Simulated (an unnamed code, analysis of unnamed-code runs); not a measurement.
# H_Cl in LiCl (Fm-3m), charge −1, part 2 of 3

Aim: the structure, spin and electronic states of H_Cl in LiCl (Fm-3m) with charge −1. The model is a cell of 64 host atoms with 1 Cl taken out and 1 H put in.

unnamed code; plane-wave PAW DFT, PBE; relaxation and single points of a defect supercell at fixed charge in a uniform background.

So far: Starting point; Relaxation, PBE.

**2. Relaxation, PBE (continued)**

Level of this step: plane-wave PAW DFT, PBE; relaxation of all atoms of a defect supercell at fixed charge in a uniform background (unnamed code).

Relaxation path (22 of 33):

```
step  energy less that of the first step (eV)  largest force component (eV/Å)
   1                                   0.0000                          0.2285
   3                                  -0.2913                          0.0775
   4                                  -0.3028                          0.1225
   6                                  -0.3679                          0.0844
   7                                  -0.3959                          0.0638
   9                                  -0.4763                          0.3329
  10                                  -0.5829                          0.2408
  12                                  -0.6165                          0.1161
  13                                  -0.6268                          0.2036
  15                                  -0.6577                          0.0297
  16                                  -0.6621                          0.0380
  18                                  -0.6722                          0.0449
  19                                  -0.6771                          0.0369
  21                                  -0.6828                          0.0585
  22                                  -0.6835                          0.0534
  24                                  -0.6846                          0.0115
  25                                  -0.6864                          0.0269
  27                                  -0.7215                          0.1381
  28                                  -0.7564                          0.1613
  30                                  -0.8139                          0.1084
  31                                  -0.8287                          0.0184
  33                                  -0.8297                          0.0062
```

Relaxation steps 12, 13 were tried and not accepted.

The atoms that moved most (Å, from the sites as typed, ahead of the random displacement, the mean shift of all atoms taken out):

```
atom      dx      dy      dz  length
 H31  -0.774   0.001  -0.768   1.090
Li12  -0.108   0.987  -0.105   0.999
Li28  -0.107  -0.987  -0.103   0.998
Cl21  -0.192   0.000  -0.193   0.272
Li19  -0.263   0.001   0.026   0.264
Li25   0.021   0.000  -0.259   0.260
Li27   0.200  -0.001   0.048   0.206
Li57   0.047  -0.001   0.197   0.203
```

The largest force component ends at 0.0062 eV/Å, within the tolerance of 0.01 eV/Å. The energy fell by 0.83 eV, counted from the randomly displaced start.

Neighbours of H31 at the end:

```
atom  distance (Å)
Li12         1.845
Li28         1.845
Li25         1.850
Li19         1.852
Cl21         2.822
Cl30         3.170
Cl14         3.170
Cl24         3.172
 Cl8         3.172
```

**3. Single point on the relaxed structure**

This run also reports how far each state near the gap is spread, and the spin density at the nuclei.

File qm1_M1.point/input.yaml:

```yaml
crystal:
  checkpoint: "../qm1_M1.relax_smeared.run"
  host: checkpoint
total_charge: -1
basis:
  ecutwfc: 420
  xc_grid: 2
hamiltonian:
  xc: pbe
kpoints:
  mp_grid: { grid: [1, 1, 1] }
magnetization:
  spin_polarized: true
  initial_magnetization: 1
  spin_locking: { lock_magnetization: hard }
scf:
  occupations: { method: fermi_dirac, width: 0.01 }
  max_iter: 60
output:
  forces: true
  eigenvalues: true
  charged_corrections:
    epsilon: 2.95
    static_epsilon: 15.37
    defect_position: [0.25, 0.5, 0.5]
  eigenstates: { localisation: true }
  populations: true
  efg: {}
  band_densities: [{ bands: [v1, v1] }, { bands: [c1, c1] }]
  write_density: true
  write_potential: true
  volumetric_format: npy
  elf: true
checkpoint:
  read: "../qm1_M1.relax_smeared.run"
  write: "../qm1_M1.point.run"
  compress: false
  write_wavefunctions: false
  write_every: 100000
```

Run with:

```
$ dft run input.yaml --threads 4 --pin off --max-ram 7536MiB --backend cpu --events-out ev --progress --plain --runs-dir out
```

Numbers of over 12 decimals in the logs are rounded to 6 here.

What it wrote:

```text
[...]
crystal.checkpoint: the structure is that of <dir>, a `relax` run, at its step 33: its result, under pbe at a charge of -1 e; 64 atoms read, 0 with a starting moment; crystal.structure_sha256 for this input is
[...]
Crystal: 64 atoms, lattice volume = 1091.453 Å³
Basis set: ecut = 420 eV, 21367 PW (Γ), exchange–correlation on 144×144×144 points (8 copies of the dense FFT grid, shifted against one another)
Bands: 222, of which v1, the nominal top of the filled ones, is band 158 counted from 1 (157 counted from 0)
Symmetry: 1 space group operations
[...]
k-points: 1
[...]
Stability of the state it starts from, as read at its close in the collinear treatment: not read negative (Ritz values of 1 − χ₀K, real part plus size of imaginary part, from 1.1 to 1.3, by its mixing steps under no symmetry); [...]
Starting moments: Σ|m| = 1 μB on 64 of 64 sites; this step starts from the density that it was given
[...]
SCF iter   1: F=—  HF=-40136.159816 eV  |F-HF|=—  |Δ(HF+E_count)|=         —  Δρ=2.07e-7 (↑2.07e-7 ↓1.35e-7)  dr2=1.96e-9  dr2_m=7.79e-11  M=1.000 μB ∫|m|=1.038 μB  β_m=0.30  ethr=1.96e-12  ⟨swp⟩=6.0  Hψ=1091  notcnv=0
[...]
spin=Collinear: Resta preconditioning applied to the charge; magnetization (m = ρ↑ − ρ↓) channel mixes plain (no charge-response kernel on spin).
SCF iter   2: F=-40136.159816 eV  HF=-40136.159816 eV  |F-HF|=2.76e-10  |Δ(HF+E_count)|=  3.78e-10  Δρ=1.60e-7 (↑1.60e-7 ↓1.05e-7)  dr2=1.24e-9  dr2_m=4.25e-11  M=1.000 μB ∫|m|=1.038 μB  ethr=1.00e-12  ⟨swp⟩=5.0  Hψ=1514  notcnv=0
SCF 1 converged in 2 iterations: F = -40136.159816 eV  dr2 = 1.24e-9
[...]
SCF converged after 2 iterations
[...]
Magnetization: 1.0000 μB (158.0000 up, 157.0000 down)
Absolute magnetization: 1.0383 μB (∫|ρ↑−ρ↓|, with the PAW one-centre terms)
[...]
Per-site moments (μB) at R_I (Å): [(4.532599921035235e-5, 1.049292), (0.000190133, 1.060425), (0.000122054, 1.007991), [... 61 left out ...]
Free energy (F): -40136.159816 eV
[...]
Internal energy: -40136.159816 eV  (E = F + TS)
E sigma→0 (E₀):  -40136.159816 eV
Fermi energy:    6.850985 (↑ 7.038320, ↓ 4.818926) eV
[...]
--- Forces (eV/Å), atoms counted from 1 ---
  atom   1  Li    -0.00092294    -0.00065206     0.00094028
  atom   2  Li    -0.00144097    -0.00437649    -0.00192171
  [... 5 atoms left out ...]
  atom   8  Cl    -0.00013758     0.00466907     0.00339504
  [... 3 atoms left out ...]
  atom  12  Li    -0.00244783    -0.00212138    -0.00241766
  [... 1 atom left out ...]
  atom  14  Cl     0.00352567     0.00543015     0.00030094
  [... 4 atoms left out ...]
  atom  19  Li    -0.00070354     0.00087965    -0.00262826
  [... 5 atoms left out ...]
  atom  25  Li    -0.00103378     0.00041569    -0.00178921
  [... 1 atom left out ...]
  atom  27  Li    -0.00003326     0.00028526     0.00362777
  atom  28  Li    -0.00251025     0.00272520    -0.00395439
  [... 1 atom left out ...]
  atom  30  Cl     0.00382140    -0.00619579     0.00113044
  atom  31  H      0.00267466    -0.00064500     0.00196762
  [... 25 atoms left out ...]
  atom  57  Li     0.00313067     0.00124370     0.00024847
  [... 7 atoms left out ...]
  max |Σ_I F_I| component: 2.02e-4 eV/Å
--- PAW observables at the nuclei: V_zz in 10²¹ V/m², potentials from the cell's mean, atoms counted from 1 ---
  [... 14 lines on atoms farther from the defect left out ...]
  atom   8  Cl V_zz =    -1.769405   η = 0.4452   by run symmetry: allowed
            electrostatic potential = -1772.787430 V   contact ρ = 24093.114363 e/Å³   contact ρ_s (e/Å³): all electrons -0.003874, valence -0.003457
  [... 6 lines on atoms farther from the defect left out ...]
  atom  12  Li V_zz =    +0.165840   η = 0.2696   by run symmetry: allowed
[...]
atom  14  Cl V_zz =    -1.751866   η = 0.4316   by run symmetry: allowed
[...]
atom  19  Li V_zz =    -0.164846   η = 0.4064   by run symmetry: allowed
[...]
atom  25  Li V_zz =    -0.166793   η = 0.3971   by run symmetry: allowed
[...]
atom  27  Li V_zz =    -0.097543   η = 0.3423   by run symmetry: allowed
[...]
atom  28  Li V_zz =    +0.165817   η = 0.2726   by run symmetry: allowed
[...]
atom  30  Cl V_zz =    -1.746226   η = 0.4279   by run symmetry: allowed
[...]
atom  31  H  V_zz =    -0.170139   η = 0.0903   by run symmetry: allowed
[...]
atom  57  Li V_zz =    -0.098260   η = 0.3342   by run symmetry: allowed
[...]
--- Charged-cell corrections in eV (Makov–Payne, q = -1.000 e, ε = 2.950 of the electrons, 15.370 with the ions) ---
[...]
E_corr1          = +0.672568  (monopole, q²α_M/2εL)
  F Makov-Payne    = n/a  (the rows are of the electrons' constant alone; dft place-levels tells what screens the charge)
[...]
--- Band table (eV) ---
[...]
--- Löwdin populations: 64 sites ---
  site symbol       q [e]    m [muB]
     0     Li      2.3327     0.0018
     1     Li      2.3273     0.0002
  [... 5 atoms left out ...]
     7     Cl      7.6234     0.0011
  [... 3 atoms left out ...]
    11     Li      2.4196     0.1202
  [... 1 atom left out ...]
    13     Cl      7.6235     0.0010
  [... 4 atoms left out ...]
    18     Li      2.3330     0.0084
  [... 5 atoms left out ...]
    24     Li      2.3335     0.0088
  [... 1 atom left out ...]
    26     Li      2.4179     0.1323
    27     Li      2.4193     0.1197
  [... 1 atom left out ...]
    29     Cl      7.6235     0.0010
    30      H      1.6350     0.0482
  [... 25 atoms left out ...]
    56     Li      2.4190     0.1337
  [... 7 atoms left out ...]
  spilling = 0.006677 (of n_electrons = 315.000000)
--- Band densities, each state counted as filled ---
  window                                       electrons  max residual (eV)  cut levels
  bands: [v1, v1]                    1.000000 + 1.000000             2.7e-5           0
  bands: [c1, c1]                    1.000000 + 1.000000             1.6e-5           0
```

The job ended after 14 s (4 threads of Arm Neoverse V2, shared host; peak memory 1.5 GiB).

States next to the filling edge at the first k-point, on the run's own zero (eigenstates.tsv). The participation number counts the atoms that a state is spread over, of 64; bands count from 0.

```
spin  band  energy (eV)  occupation  participation  largest share on  share
down   151        1.276        1.00           25.5              Cl15   0.11
down   152        1.278        1.00           16.7              Cl62   0.11
down   153        1.428        1.00           29.1              Cl15   0.09
down   154        1.442        1.00           31.8              Cl15   0.06
down   155        1.625        1.00            3.5              Cl15   0.52
down   156        2.214        1.00            3.0               H31   0.56
down   157        7.423        0.00           20.4              Li57   0.10
down   158        7.909        0.00           51.0              Li57   0.04
down   159        8.194        0.00           54.7              Cl40   0.03
down   160        8.195        0.00           55.0              Li36   0.02
down   161        8.213        0.00           53.0              Li57   0.03
  up   152        1.273        1.00           23.8              Cl15   0.12
  up   153        1.424        1.00           29.1              Cl15   0.09
  up   154        1.438        1.00           31.4              Cl15   0.06
  up   155        1.623        1.00            3.5              Cl15   0.52
  up   156        2.057        1.00            3.4               H31   0.53
  up   157        6.279        1.00            8.6              Li57   0.17
  up   158        7.798        0.00           60.6              Cl23   0.02
  up   159        8.001        0.00           13.6              Li12   0.12
  up   160        8.151        0.00           53.3               Cl5   0.03
  up   161        8.157        0.00           59.5              Li42   0.02
  up   162        8.183        0.00           59.0               Li2   0.02
```

Under PBE at the zone centre alone, the highest filled state is spin up, spread over 9 of 64 atoms, and the lowest empty one, 1.14 eV above it, is spin down, spread over 20 of 64 atoms.

Löwdin populations of the atoms near the centre, and their excess over far atoms of the same element, which can also hold differences between inequivalent host sites (the log counts sites from 0):

```
atom  distance from the centre (Å)  electrons  excess
 H31                          1.09      1.635       -
Li28                          1.59      2.419   0.089
Li12                          1.59      2.420   0.089
Li25                          2.56      2.333   0.003
Li19                          2.57      2.333   0.002
Li27                          2.62      2.418   0.087
Li57                          2.63      2.419   0.089
Cl30                          3.58      7.623   0.001
```

The largest moments in the atoms' spheres: Li57 0.05, Li27 0.05, H31 0.03, Cl61 0.02, Li12 0.01, Li28 0.01 μB.

Contact couplings A = (2/3) μ0 ge μB gN μN ρs / (2S h), for each element's most abundant magnetic isotope:

```
atom  isotope  distance from the centre (Å)  contact spin density (e/Å³)  A (MHz)
 H31       1H                          1.09                        0.116     77.0
Li57      7Li                          2.63                        0.221     56.8
Li27      7Li                          2.62                        0.218     56.2
Cl61     35Cl                          3.83                        0.589     38.3
Li12      7Li                          1.59                        0.144     37.1
Li28      7Li                          1.59                        0.144     37.0
Cl46     35Cl                          3.70                        0.495     32.2
Cl16     35Cl                          3.69                        0.495     32.1
Cl62     35Cl                          3.70                        0.494     32.1
Cl32     35Cl                          3.69                        0.494     32.1
```

Spin density in the ac plane at fractional y = 0.500, through the centre, with atoms of Li and Cl and H within 0.45 Å of it.

Ten even steps from '_' (-0.003 e/Å³) to '@' (0.068 e/Å³), each cell a mean:
```
__________________________________________________________
__________________________________________________________
__________________________________________________________
______________________________......______________________
______________....________..__..::..______________________
______________..::________::..____________________________
__________....::::::..____..::::__________________________
________..::==++**++==::..____..__________________________
________..--++##%%%%##++--..______________________________
________..--++##@@@@@@##++::______________________________
__________..--**%%@@@@%%**--....__________________________
____________..--++##%%%%**--..::..________________________
____......______::==++++==::______________________________
__..::--####..____::----::..______________________________
__....--****::______......________________________________
____..::::::..____________________________________________
________....______________________________________________
..________________________________________________________
__________________________________________________________
______________________________________________________..__
__________________________________________________________
__________________________________________________________
__________________________________________________________
__________________________________________________________
```
Columns run along a (10.3 Å), rows up along c (10.3 Å). Atoms in or near the plane, at fractional coordinates: Li at (0.00, 0.99), Li at (0.22, 0.25), Cl at (0.98, 0.23), Cl at (0.25, 0.00), Li at (0.00, 0.47), Li at (0.27, 0.75), Cl at (0.00, 0.75), H at (0.18, 0.42), Li at (0.50, 0.01), Li at (0.74, 0.25), Cl at (0.50, 0.25), Cl at (0.75, 0.00), Li at (0.50, 0.52), Li at (0.76, 0.75) and more.

(Continued in part 3 of 3.)

[Logs are printed without paths, hosts, clocks, repeated set-up lines and the standing remarks that a program may print on its own settings, such as how far it seeks lower states.]

[Hosts, paths, dates, database ids (printed as entryN), source tags and the programs' standing remarks are cut or masked in the printed files.]

[A defect's name tells the site on which it was built; relaxed atoms can leave that site.]

[For some hosts the program warned that the k-mesh of the response run may be too coarse for force constants and the static dielectric constant; such warnings are not shown here.]
